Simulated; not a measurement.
# Angle-resolved view of bilayer YBrO

How far below the vacuum do the levels of bilayer YBrO lie, and where along the normal do they sit?

Method: DFT, r2SCAN, plane-wave PAW, default files, scalar-relativistic, in the first sound run; inputs show where later runs differ.

## Step 1: The structure

Symmetry: R-3m, No. 166, trigonal system. The conventional cell has a = 3.833 Å, b = 3.833 Å, c = 30.116 Å, α = 90.00°, β = 90.00°, γ = 120.00°. Y has 4 O at 2.27 to 2.28 Å and 3 Br at 2.93 Å nearest. Br has 3 Y at 2.93 Å nearest. O has 4 Y at 2.27 to 2.28 Å nearest. Farther neighbours and most contacts between anions are not listed.

## Step 2: The crystal that the slab is cut from

The crystal itself, as given and without relaxation, is the reference for what the surface changes.

Input file input.yaml:

```yaml
crystal:
  lattice:
    - [1.9163397128, 1.106399249, 10.0386348123]
    - [-1.9163397128, 1.106399249, 10.0386348123]
    - [0.0, -2.2127984981, 10.0386348123]
  atoms:
    - { symbol: "Y", position: [0.28622935, 0.28622935, 0.28622935] }
    - { symbol: "Y", position: [0.71377065, 0.71377065, 0.71377065] }
    - { symbol: Br, position: [0.11088395, 0.11088395, 0.11088395] }
    - { symbol: Br, position: [0.88911605, 0.88911605, 0.88911605] }
    - { symbol: O, position: [0.36156336, 0.36156336, 0.36156336] }
    - { symbol: O, position: [0.63843664, 0.63843664, 0.63843664] }
kpoints:
  mp_grid: { grid: [8, 8, 8] }
scf:
  occupations: { method: fermi_dirac, width: 0.02 }
  n_extra_bands: 12
hamiltonian:
  xc: r2scan
  pseudopotentials: { kind: paw }
output:
  forces: true
  stress: true
  efg: { contact_densities: true }
  dos:
    projected: true
    de: 0.05
    e_range: [-30, 12]
    nscf_kmesh: { grid: [12, 12, 12] }
```

Command:

```sh
dft run input.yaml --threads 4 --pin off --max-ram 8192MiB --backend cpu --events-out ev --progress --plain --runs-dir out
```

Numbers of over 12 decimals in the logs are rounded to 6 here.

The log of the run:

```text
basis.fft_grid_basis auto: the FFT boxes are laid along the combinations [[1, 0, -1], [0, 1, -1], [0, 0, 1]] of the cell's own vectors, 3.833, 3.833 and 10.280 Å long. The dense box has 30×30×75 points. Along the cell's own vectors, as sized, it would have 75×75×75, 6.25 times as many. Of the 12 symmetry operations that the crystal satisfies within crystal.symmetry.tolerance (time reversal apart; of a slab, those tha [...]
scf.n_extra_bands = 12 over 24 filled bands (N_el = 48.0): the run solves 36 bands
Y: output.efg is read without spin–orbit coupling, which moves field gradients at and beside such atoms by some per cent and up to a factor of two; PAW files take it under magnetization.noncollinear and magnetization.spin_orbit
Engine: dft, aarch64-unknown-linux-gnu
Pseudopotentials: kind: paw
Pseudopotential: Y, paw, valence charge 11, recommended cutoff 500 eV (meta_gga), Y.paw
Pseudopotential: Br, paw, valence charge 7, recommended cutoff 500 eV (meta_gga), Br.paw
Pseudopotential: O, paw, valence charge 6, recommended cutoff 500 eV (meta_gga), O.paw
Functional definition: r2SCAN
  parameter k0 = 0.174
  parameter k1 = 0.065
  parameter a1 = 4.9479
  exchange = r2scan_x(k0 = k0, k1 = k1, a1 = a1)
  correlation = r2scan_c
Crystal: 6 atoms, lattice volume = 127.706 Å³
Basis set: ecut = 500 eV, 3199 PW (Γ), FFT grids on a1−a3, a2−a3, a3, exchange–correlation on 120×120×300 points (64 copies of the dense FFT grid, shifted against one another)
Bands: 36, of which v1, the nominal top of the filled ones, is band 24 counted from 1 (23 counted from 0)
Symmetry: 12 space group operations
Space group: R-3m (ITA 166), of the structure as read, at distance tolerance 5.0e-5 Å
k-points: 65 of 512
Non-local potential: Y, projectors of the file, l = 0: 3, l = 1: 2, l = 2: 2, l = 3: 1
Non-local potential: Br, projectors of the file, l = 0: 2, l = 1: 2, l = 2: 2
Non-local potential: O, projectors of the file, l = 0: 2, l = 1: 2, l = 2: 1
PAW form: soft (Blöchl's): semilocal exchange-correlation on the pseudo side does not see the compensation charge
PAW frozen core: Y, regenerated for the run's functional (the file was generated under x = pbe(κ = 0.804, μ = 0.219515), c = pbe(β = 0.066725))
PAW frozen core: Br, regenerated for the run's functional (the file was generated under x = pbe(κ = 0.804, μ = 0.219515), c = pbe(β = 0.066725))
PAW frozen core: O, regenerated for the run's functional (the file was generated under x = pbe(κ = 0.804, μ = 0.219515), c = pbe(β = 0.066725))
PAW one-centre angular grid: Y, 590 points (default); XC on 160 Gauss nodes
PAW one-centre angular grid: Br, 302 points (default); XC on 160 Gauss nodes
PAW one-centre angular grid: O, 302 points (default); XC on 160 Gauss nodes
Initial density: superposition of atomic densities (neutral atoms: chi_scale 0, normalization atom), corrected by the library's trained network
Initial wavefunctions: pseudopotential atomic-orbital guess
Functional: x = r2scan, c = r2scan; τ floored in thin density (d = 2e-4 eV/Å³)
SCF iter   1: F=—  HF=-14456.364441 eV  |F-HF|=—  |Δ(HF+E_count)|=         —  Δρ=7.06e-3  dr2=9.46e-2  dr2_τ=1.57e-1  ethr=1.77e-3  ⟨swp⟩=6.7  Hψ=10131  notcnv=0  defer=89
preconditioner: auto → Resta (q_TF=auto, 2.318 Å⁻¹)  ε∞=2.6  [insulator: Δε(μ)=4.364 eV  Ē_g=16.983 eV  σ=0.020 eV  W_gap=1.00  n_scr=30 (ndim 8)  ℏωp=21.8 eV  f_vac=0.061  D(μ)=0.00/eV (n_scr^D=0)  ε∞_Penn≈2.6]
SCF iter   2: F=—  HF=-14456.475678 eV  |F-HF|=—  |Δ(HF+E_count)|=   1.11e-1  Δρ=3.67e-3  dr2=9.00e-3  dr2_τ=2.76e-3  ethr=1.97e-4  ⟨swp⟩=2.3  Hψ=4333  notcnv=0  defer=383
SCF iter   3: F=—  HF=-14456.475353 eV  |F-HF|=—  |Δ(HF+E_count)|=   3.24e-4  Δρ=1.37e-3  dr2=1.84e-3  dr2_τ=1.96e-4  ethr=1.88e-5  ⟨swp⟩=3.0  Hψ=3857  notcnv=0  defer=383
SCF iter   4: F=—  HF=-14456.475344 eV  |F-HF|=—  |Δ(HF+E_count)|=   9.70e-6  Δρ=4.80e-4  dr2=1.82e-4  dr2_τ=3.05e-5  ethr=3.84e-6  ⟨swp⟩=2.2  Hψ=3321  notcnv=0  defer=383
SCF iter   5: F=—  HF=-14456.475347 eV  |F-HF|=—  |Δ(HF+E_count)|=   2.94e-6  Δρ=9.21e-5  dr2=6.81e-6  dr2_τ=9.65e-7  ethr=3.79e-7  ⟨swp⟩=2.0  Hψ=2843  notcnv=0  defer=383
SCF iter   6: F=—  HF=-14456.475357 eV  |F-HF|=—  |Δ(HF+E_count)|=   1.07e-5  Δρ=1.76e-5  dr2=1.66e-7  dr2_τ=3.72e-8  ethr=1.42e-8  ⟨swp⟩=2.0  Hψ=3374  notcnv=0  defer=383
SCF iter   7: F=-14456.475358 eV  HF=-14456.475358 eV  |F-HF|=3.67e-9  |Δ(HF+E_count)|=   1.68e-7  Δρ=2.97e-6  dr2=1.15e-8  dr2_τ=9.68e-10  ethr=2.08e-10  ⟨swp⟩=11.7  Hψ=11631  notcnv=0
SCF 1 converged in 7 iterations: F = -14456.475358 eV  dr2 = 1.15e-8
  greatest PAW one-centre occupation: 0.996 electrons in one spin orbital (limit 2), on the Y atom at site 1 (counted from 0), in its partial waves of l = 0
NSCF: frozen V_eff on 189 k-points
SCF converged after 7 iterations
Free energy (F): -14456.475358 eV
Harris-Foulkes:  -14456.475358 eV  (|F-HF|=3.67e-9)
Internal energy: -14456.475358 eV  (E = F + TS)
E sigma→0 (E₀):  -14456.475358 eV
Fermi energy:    7.386690 eV
--- Per-component energies (eV) ---
  E_band       = -331.054211
  E_kinetic    = 1234.546386
  E_local      = -4116.060796  (includes V_loc(G=0)·N_el)
  E_nonlocal   = 333.419974
  E_hartree    = 1626.851951
  E_xc         = -990.229536
  E_vxc        = -892.218804  (∫ρ·V_xc dr)
  E_paw        = -10543.305900  (= ΣΔE_a)
  E_vpaw       = -193.883286  (= ΣTr[D̂ρ^β])
  E_aug_tail   = 0.002122  (compensation charges beyond the density's cutoff)
  E_vtau       = 49.431623  (kinetic-family band-sum trace: ∫τ·v_τ [+ j·A + Jᵃ·Aᵃ] dr)
  E_ewald      = -2001.011383
  E_core_change = -0.688176  (= ΣΔE_core)
  E_smearing   = -0.000000  (= −TS)
  E_closure    = 0.000000  (closes the sum)
  Σ components = -14456.475358   (vs F -14456.475358, Δ=0.00e0)
--- Forces (eV/Å), atoms counted from 1 ---
  atom   1  Y      0.00000000    -0.00000000     0.04530373
  atom   2  Y      0.00000000     0.00000000    -0.04530373
  atom   3  Br     0.00000000     0.00000000    -0.00971440
  atom   4  Br     0.00000000    -0.00000000     0.00971440
  atom   5  O      0.00000000    -0.00000000     0.00392886
  atom   6  O      0.00000000     0.00000000    -0.00392886
  max |Σ_I F_I| component: 2.31e-18 eV/Å
--- Stress (GPa, compression-positive) ---
        0.046894       0.000000       0.000000
        0.000000       0.046894      -0.000000
        0.000000      -0.000000       0.121975
  P = ⅓ Tr σ = 0.0719 GPa (0.719 kbar)
--- PAW observables at the nuclei: V_zz in 10²¹ V/m², potentials from the cell's mean, atoms counted from 1 ---
  atom   1  Y  V_zz =    +0.030393   η = 0.0000   by run symmetry: allowed
            electrostatic potential = -5712.610259 V   contact ρ = 443558.409156 e/Å³
  atom   2  Y  V_zz =    +0.030393   η = 0.0000   by run symmetry: allowed
            electrostatic potential = -5712.610259 V   contact ρ = 443558.409156 e/Å³
  atom   3  Br V_zz =    +5.422450   η = 0.0000   by run symmetry: allowed
            electrostatic potential = -4909.297549 V   contact ρ = 292997.787903 e/Å³
  atom   4  Br V_zz =    +5.422450   η = 0.0000   by run symmetry: allowed
            electrostatic potential = -4909.297549 V   contact ρ = 292997.787903 e/Å³
  atom   5  O  V_zz =    -1.851535   η = 0.0000   by run symmetry: allowed
            electrostatic potential = -623.232345 V   contact ρ = 2151.614779 e/Å³
  atom   6  O  V_zz =    -1.851535   η = 0.0000   by run symmetry: allowed
            electrostatic potential = -623.232345 V   contact ρ = 2151.614779 e/Å³
--- Band table (eV; the first three rows and the last of 65) ---
  k-point 0: bands = [... 20 lower, 5.2259, 5.2259, 5.2639, 5.2639, 9.9644, 10.9690, 10.9690, 11.1046, ... 8 higher]
  k-point 1: bands = [... 20 lower, 4.8118, 5.0841, 5.1568, 5.1696, 10.2062, 10.8324, 11.0919, 11.4250, ... 8 higher]
  k-point 2: bands = [... 20 lower, 4.4905, 4.7923, 4.9071, 4.9415, 10.4089, 10.8807, 11.3548, 11.8760, ... 8 higher]
  k-point 64: bands = [... 20 lower, 5.1883, 5.1883, 5.3026, 5.3026, 10.1972, 10.9656, 10.9656, 11.1046, ... 8 higher]
```

Wall time 31 s (4 threads of Arm Neoverse V1, shared host); peak memory 0.96 GiB; 2 min of CPU time.

The column dr2 measures how far the density is from self-consistency, as an energy; F and HF (Harris–Foulkes) agree once it is small.

Numbers from this step:

* free energy: -14456.4754 eV
* Fermi energy: 7.387 eV
* symmetry operations: 12
* pressure: 0.07192 GPa
* gap on the k-mesh: 4.198 eV
* zero of energy: valence-band maximum
* share of occupied states in no projected shell: 0.0036 of the occupied states in the window

The spectra weight each projected shell by its atomic cross section (Dirac–Hartree–Slater) and angular factor, for unpolarised light with the analyser at 90° from the beam. Broadening, on top of any smearing of the DOS itself: a Gaussian of 0.1 eV and a Lorentzian of 0.2 eV plus 0.03 times the binding energy (full widths), Fermi edge at 300 K. Curves are cut 10 eV under the photon energy, above any shell that the free atom's threshold puts out of reach, or at the lower edge of the window: 11.2 eV at 21.2 eV, 23.4 eV at 150 eV, 23.4 eV at 1486.7 eV, 23.4 eV at 2150 eV and 23.4 eV at 5950 eV. Dipole terms alone, which is rough above 3 keV; no background, satellites or final-state effects.

Share of each shell in the spectrum's area (%), by photon energy:

```csv
shell,21.2 eV,150 eV,1486.7 eV,2150 eV,5950 eV
Y 4p,0.0,18.8,53.7,54.9,52.6
Y 4d,13.2,4.1,2.8,2.0,0.7
Br 4s,0.0,7.1,11.5,13.3,22.4
Br 4p,52.2,9.7,22.2,21.6,18.3
O 2s,0.0,21.5,8.0,6.9,5.0
O 2p,34.5,38.4,1.2,0.7,0.2
```

## Step 3: Relaxing the atoms

System of this step: YBrO. The cell holds 12 atoms: 4 Br, 4 Y and 4 O. Its edges and angles: a = 3.833 Å, b = 3.833 Å, c = 31.717 Å, α = 90.0°, β = 90.0°, γ = 120.0°. It derives from YBrO. How the cell was made: sheets cut from a layered crystal; 2 sheets. Regions: L1, 1 atom (1 Br); L2, 1 atom (1 Y); L3, 1 atom (1 O); mid, 2 atoms (2 Br); rest, 7 atoms (3 O, 3 Y and 1 Br). Vacuum lies along c.

The cut or typed positions aren't at rest, and spectra shift with geometry, so the relaxation comes first. A dispersion term is on, which sets the spacing of the sheets.

Input file input.yaml:

```yaml
crystal:
  lattice:
    - [3.832679426, 0.0, 0.0]
    - [-1.916339713, 3.319197747, 0.0]
    - [0.0, 0.0, 31.7173756959]
  atoms:
    - { symbol: Br, position: [0.333333333, 0.666666667, 0.763536553] }
    - { symbol: "Y", position: [0.0, 0.0, 0.702976959] }
    - { symbol: O, position: [0.666666667, 0.333333333, 0.685055985] }
    - { symbol: O, position: [0.0, 0.0, 0.631446708] }
    - { symbol: "Y", position: [0.666666667, 0.333333333, 0.613525734] }
    - { symbol: Br, position: [0.333333333, 0.666666667, 0.55296614] }
    - { symbol: Br, position: [0.666666667, 0.333333333, 0.44703386] }
    - { symbol: "Y", position: [0.333333333, 0.666666667, 0.386474266] }
    - { symbol: O, position: [0.0, 0.0, 0.368553292] }
    - { symbol: O, position: [0.333333333, 0.666666667, 0.314944015] }
    - { symbol: "Y", position: [0.0, 0.0, 0.297023041] }
    - { symbol: Br, position: [0.666666667, 0.333333333, 0.236463447] }
kpoints:
  mp_grid: { grid: [6, 6, 1] }
scf:
  occupations: { method: fermi_dirac, width: 0.02 }
  n_extra_bands: 11
hamiltonian:
  xc: r2scan
  pseudopotentials: { kind: paw }
  dispersion: d3bj
output:
  forces: true
  write_potential: true
  volumetric_format: []
relax:
  f_tol: 0.03
  max_steps: 45
```

The log of the run:

```text
Warning: the engine holds no damping parameters fitted to this dispersion correction and functional, so the run takes those fitted to r2scan beside the three-body term, which d3bj leaves out (hamiltonian.dispersion, under Limitations)
[...]
Crystal: 12 atoms, lattice volume = 403.490 Å³
Basis set: ecut = 500 eV, 10129 PW (Γ), exchange–correlation on 120×120×960 points (64 copies of the dense FFT grid, shifted against one another)
Bands: 59, of which v1, the nominal top of the filled ones, is band 48 counted from 1 (47 counted from 0)
Symmetry: 12 space group operations
[...]
k-points: 7 of 36
[...]
SCF iter   1: F=—  HF=-28913.941183 eV  |F-HF|=—  |Δ(HF+E_count)|=         —  Δρ=5.53e-3  dr2=1.84e-1  dr2_τ=3.11e-1  ethr=1.77e-3  ⟨swp⟩=10.0  Hψ=2109  notcnv=0  defer=1
[...]
SCF iter   6: F=-28914.162444 eV  HF=-28914.162444 eV  |F-HF|=1.43e-7  |Δ(HF+E_count)|=   1.76e-5  Δρ=2.64e-5  dr2=2.11e-6  dr2_τ=2.55e-7  ethr=1.80e-8  ⟨swp⟩=10.0  Hψ=3757  notcnv=0
SCF 1 converged in 6 iterations: F = -28914.162444 eV  dr2 = 2.11e-6
[...]
relax step   1: F+E_penalty+E_count = -28914.16244374 eV  Δ(F+E_penalty+E_count) = +0.000e0 eV  max|allowed force component| = 6.249e-2 eV/Å  Δτ_max = 0.0000 Å  (6 SCF iters, dr2 threshold 2.25e-5 eV, accepted)
[...]
iter 1 solved again at ethr=7.15e-5 eV; its pass at ethr=3.10e-3 eV (dr2=6.87e-2 eV) is discarded
[...]
SCF iter   9: F=-28914.165438 eV  HF=-28914.165438 eV  |F-HF|=3.95e-9  |Δ(HF+E_count)|=   1.06e-8  Δρ=1.56e-6  dr2=8.47e-9  dr2_τ=1.27e-9  ethr=1.04e-10  ⟨swp⟩=10.0  Hψ=2923  notcnv=0
SCF 2 converged in 9 iterations: F = -28914.165438 eV  dr2 = 8.47e-9
[...]
relax step   2: F+E_penalty+E_count = -28914.16543845 eV  Δ(F+E_penalty+E_count) = -2.995e-3 eV  max|allowed force component| = 6.849e-2 eV/Å  Δτ_max = 0.0721 Å  (9 SCF iters, accepted)
SCF iter   1: F=—  HF=-28914.116079 eV  |F-HF|=—  |Δ(HF+E_count)|=         —  Δρ=1.76e-3  dr2=1.21e-2  dr2_τ=2.38e-1  ethr=1.18e-4  ⟨swp⟩=4.4  Hψ=906  notcnv=0  defer=41
[...]
SCF iter   7: F=-28914.166157 eV  HF=-28914.166157 eV  |F-HF|=2.74e-8  |Δ(HF+E_count)|=   6.53e-8  Δρ=4.19e-6  dr2=4.45e-8  dr2_τ=8.53e-9  ethr=1.04e-10  ⟨swp⟩=9.0  Hψ=3435  notcnv=0
SCF 3 converged in 7 iterations: F = -28914.166157 eV  dr2 = 4.45e-8
relax step   3: F+E_penalty+E_count = -28914.16615710 eV  Δ(F+E_penalty+E_count) = -7.187e-4 eV  max|allowed force component| = 3.715e-2 eV/Å  Δτ_max = 0.0293 Å  (7 SCF iters, accepted)
SCF iter   1: F=—  HF=-28914.156115 eV  |F-HF|=—  |Δ(HF+E_count)|=         —  Δρ=7.66e-4  dr2=2.10e-3  dr2_τ=4.58e-2  ethr=2.50e-5  ⟨swp⟩=3.3  Hψ=838  notcnv=0  defer=41
[...]
SCF iter   7: F=-28914.166303 eV  HF=-28914.166303 eV  |F-HF|=1.38e-9  |Δ(HF+E_count)|=   1.95e-8  Δρ=1.98e-6  dr2=1.20e-8  dr2_τ=1.28e-9  ethr=1.04e-10  ⟨swp⟩=10.1  Hψ=3101  notcnv=0
SCF 4 converged in 7 iterations: F = -28914.166303 eV  dr2 = 1.20e-8
relax step   4: F+E_penalty+E_count = -28914.16630283 eV  Δ(F+E_penalty+E_count) = -1.457e-4 eV  max|allowed force component| = 3.464e-3 eV/Å  Δτ_max = 0.0119 Å  (7 SCF iters, accepted)
NSCF: frozen V_eff on 7 k-points
the band table was solved once a step of the walk had ended and its energy, with any forces and stress, was formed, with the checks that follow a solve (2364 applications of the Hamiltonian). They found nothing against the state; the energy, forces and stress were not computed again (output.eigenvalues in the input reference)
[...]
SCF iter   2: F=-28914.166303 eV  HF=-28914.166303 eV  |F-HF|=2.20e-9  |Δ(HF+E_count)|=   3.81e-9  Δρ=1.06e-6  dr2=2.59e-9  dr2_τ=5.22e-10  ethr=1.25e-11  ⟨swp⟩=9.0  Hψ=2639  notcnv=0
SCF 5 converged in 2 iterations: F = -28914.166303 eV  dr2 = 2.59e-9
[...]
WARN: The output density's exchange-correlation potential varies sharply where the density is thin. Do not read a vacuum level from v_tot or v_xc, or from such a field of the output density. On a cell that repeats whose density bears no net charge and no dipole along the vacuum's axis use v_es (v_loc + v_h of the components); under efield.dipole_correction with no amplitude use v_es + v_field, which holds any externa [...]
SCF converged after 2 iterations
Free energy (F): -28914.166303 eV
[...]
Internal energy: -28914.166303 eV  (E = F + TS)
E sigma→0 (E₀):  -28914.166303 eV
Fermi energy:    2.594153 eV
[...]
--- Forces (eV/Å), atoms counted from 1 ---
  atom   1  Br    -0.00000000    -0.00000000    -0.00231090
  atom   2  Y     -0.00000000     0.00000000    -0.00218049
  atom   3  O      0.00000000    -0.00000000    -0.00274354
  atom   4  O      0.00000000     0.00000000     0.00343234
  atom   5  Y     -0.00000000    -0.00000000     0.00206860
  atom   6  Br     0.00000000     0.00000000     0.00184990
  atom   7  Br    -0.00000000    -0.00000000    -0.00184990
  atom   8  Y      0.00000000     0.00000000    -0.00206860
  atom   9  O      0.00000000    -0.00000000    -0.00343234
  atom  10  O      0.00000000     0.00000000     0.00274354
  atom  11  Y     -0.00000000    -0.00000000     0.00218049
  atom  12  Br     0.00000000     0.00000000     0.00231090
  max |Σ_I F_I| component: 3.24e-17 eV/Å
--- Band table (eV; the first three rows and the last of 7) ---
  k-point 0: bands = [... 44 lower, 0.5072, 0.5072, 0.5348, 0.5348, 5.2593, 5.3746, 6.2157, 6.2157, ... 7 higher]
  k-point 1: bands = [... 44 lower, 0.2894, 0.3331, 0.3366, 0.3851, 5.5390, 5.5714, 6.0815, 6.1333, ... 7 higher]
  k-point 2: bands = [... 44 lower, -0.0813, -0.0190, 0.0047, 0.0467, 5.5327, 5.5729, 6.2303, 6.3331, ... 7 higher]
  k-point 6: bands = [... 44 lower, -0.5804, -0.5389, -0.3520, -0.3520, 4.6612, 4.6612, 6.1888, 6.1888, ... 7 higher]
--- Relaxed structure (4 steps of the walk, 4 accepted, 0 SCFs on fresh bases) ---
  F+E_penalty+E_count = -28914.16630283 eV   max|allowed force component| = 3.464e-3 eV/Å
  atoms:
    - { symbol: Br, position: [0.333333, 0.666667, 0.760927] }
    - { symbol: Y, position: [-1.5393284290958525e-18, 0, 0.700464] }
    - { symbol: O, position: [0.666667, 0.333333, 0.682662] }
    - { symbol: O, position: [-1.4095791206543191e-18, 0, 0.629145] }
    - { symbol: Y, position: [0.666667, 0.333333, 0.611352] }
    - { symbol: Br, position: [0.333333, 0.666667, 0.551007] }
    - { symbol: Br, position: [0.666667, 0.333333, 0.448993] }
    - { symbol: Y, position: [0.333333, 0.666667, 0.388648] }
    - { symbol: O, position: [1.4095791206543201e-18, 0, 0.370855] }
    - { symbol: O, position: [0.333333, 0.666667, 0.317338] }
    - { symbol: Y, position: [1.5393284290958513e-18, 0, 0.299536] }
    - { symbol: Br, position: [0.666667, 0.333333, 0.239073] }
```

Run time: 39 s. Hardware: 4 threads; peak memory 1.8 GiB; 2.5 min of CPU time.

The steps of the relaxation:

```csv
step,energy less that of the first step (eV),largest force component (eV/Å)
1,0.0000,0.0625
2,-0.0030,0.0685
3,-0.0037,0.0371
4,-0.0039,0.0035
```

Forces are held to the 12 operations that the run works with; a distortion that breaks them can't arise in this run.

The atoms that moved most (Å):

```csv
atom,dx,dy,dz,length
Br12,0.000,0.000,0.083,0.083
Br1,0.000,0.000,-0.083,0.083
Y11,0.000,0.000,0.080,0.080
Y2,0.000,0.000,-0.080,0.080
O3,0.000,0.000,-0.076,0.076
O10,0.000,0.000,0.076,0.076
O4,0.000,0.000,-0.073,0.073
O9,0.000,0.000,0.073,0.073
```

This step gave:

- free energy: -28914.1663 eV
- Fermi energy: 2.594 eV
- gap on the k-mesh: 4.126 eV
- ionisation potential, upper face: 7.664 eV
- upper vacuum level less the lowest empty level (Kohn–Sham affinity): 3.537 eV
- ionisation potential, lower face: 7.664 eV

The relaxation ends 0.3 meV an atom lower, with a largest force component of 0.0035 eV/Å.

(Part 1 of 4 ends here.)

[Logs are printed without paths, hosts, clocks, repeated set-up lines and the standing remarks that a program may print on its own settings, such as how far it seeks lower states.]

[Hosts, paths, dates, database ids (printed as entryN), source tags and the programs' standing remarks are cut or masked in the printed files.]

[Maps of the electrostatic potential energy from the program leave out the sawtooth potential of an applied field or a dipole correction, so their vacuum need not be flat; work functions include it.]
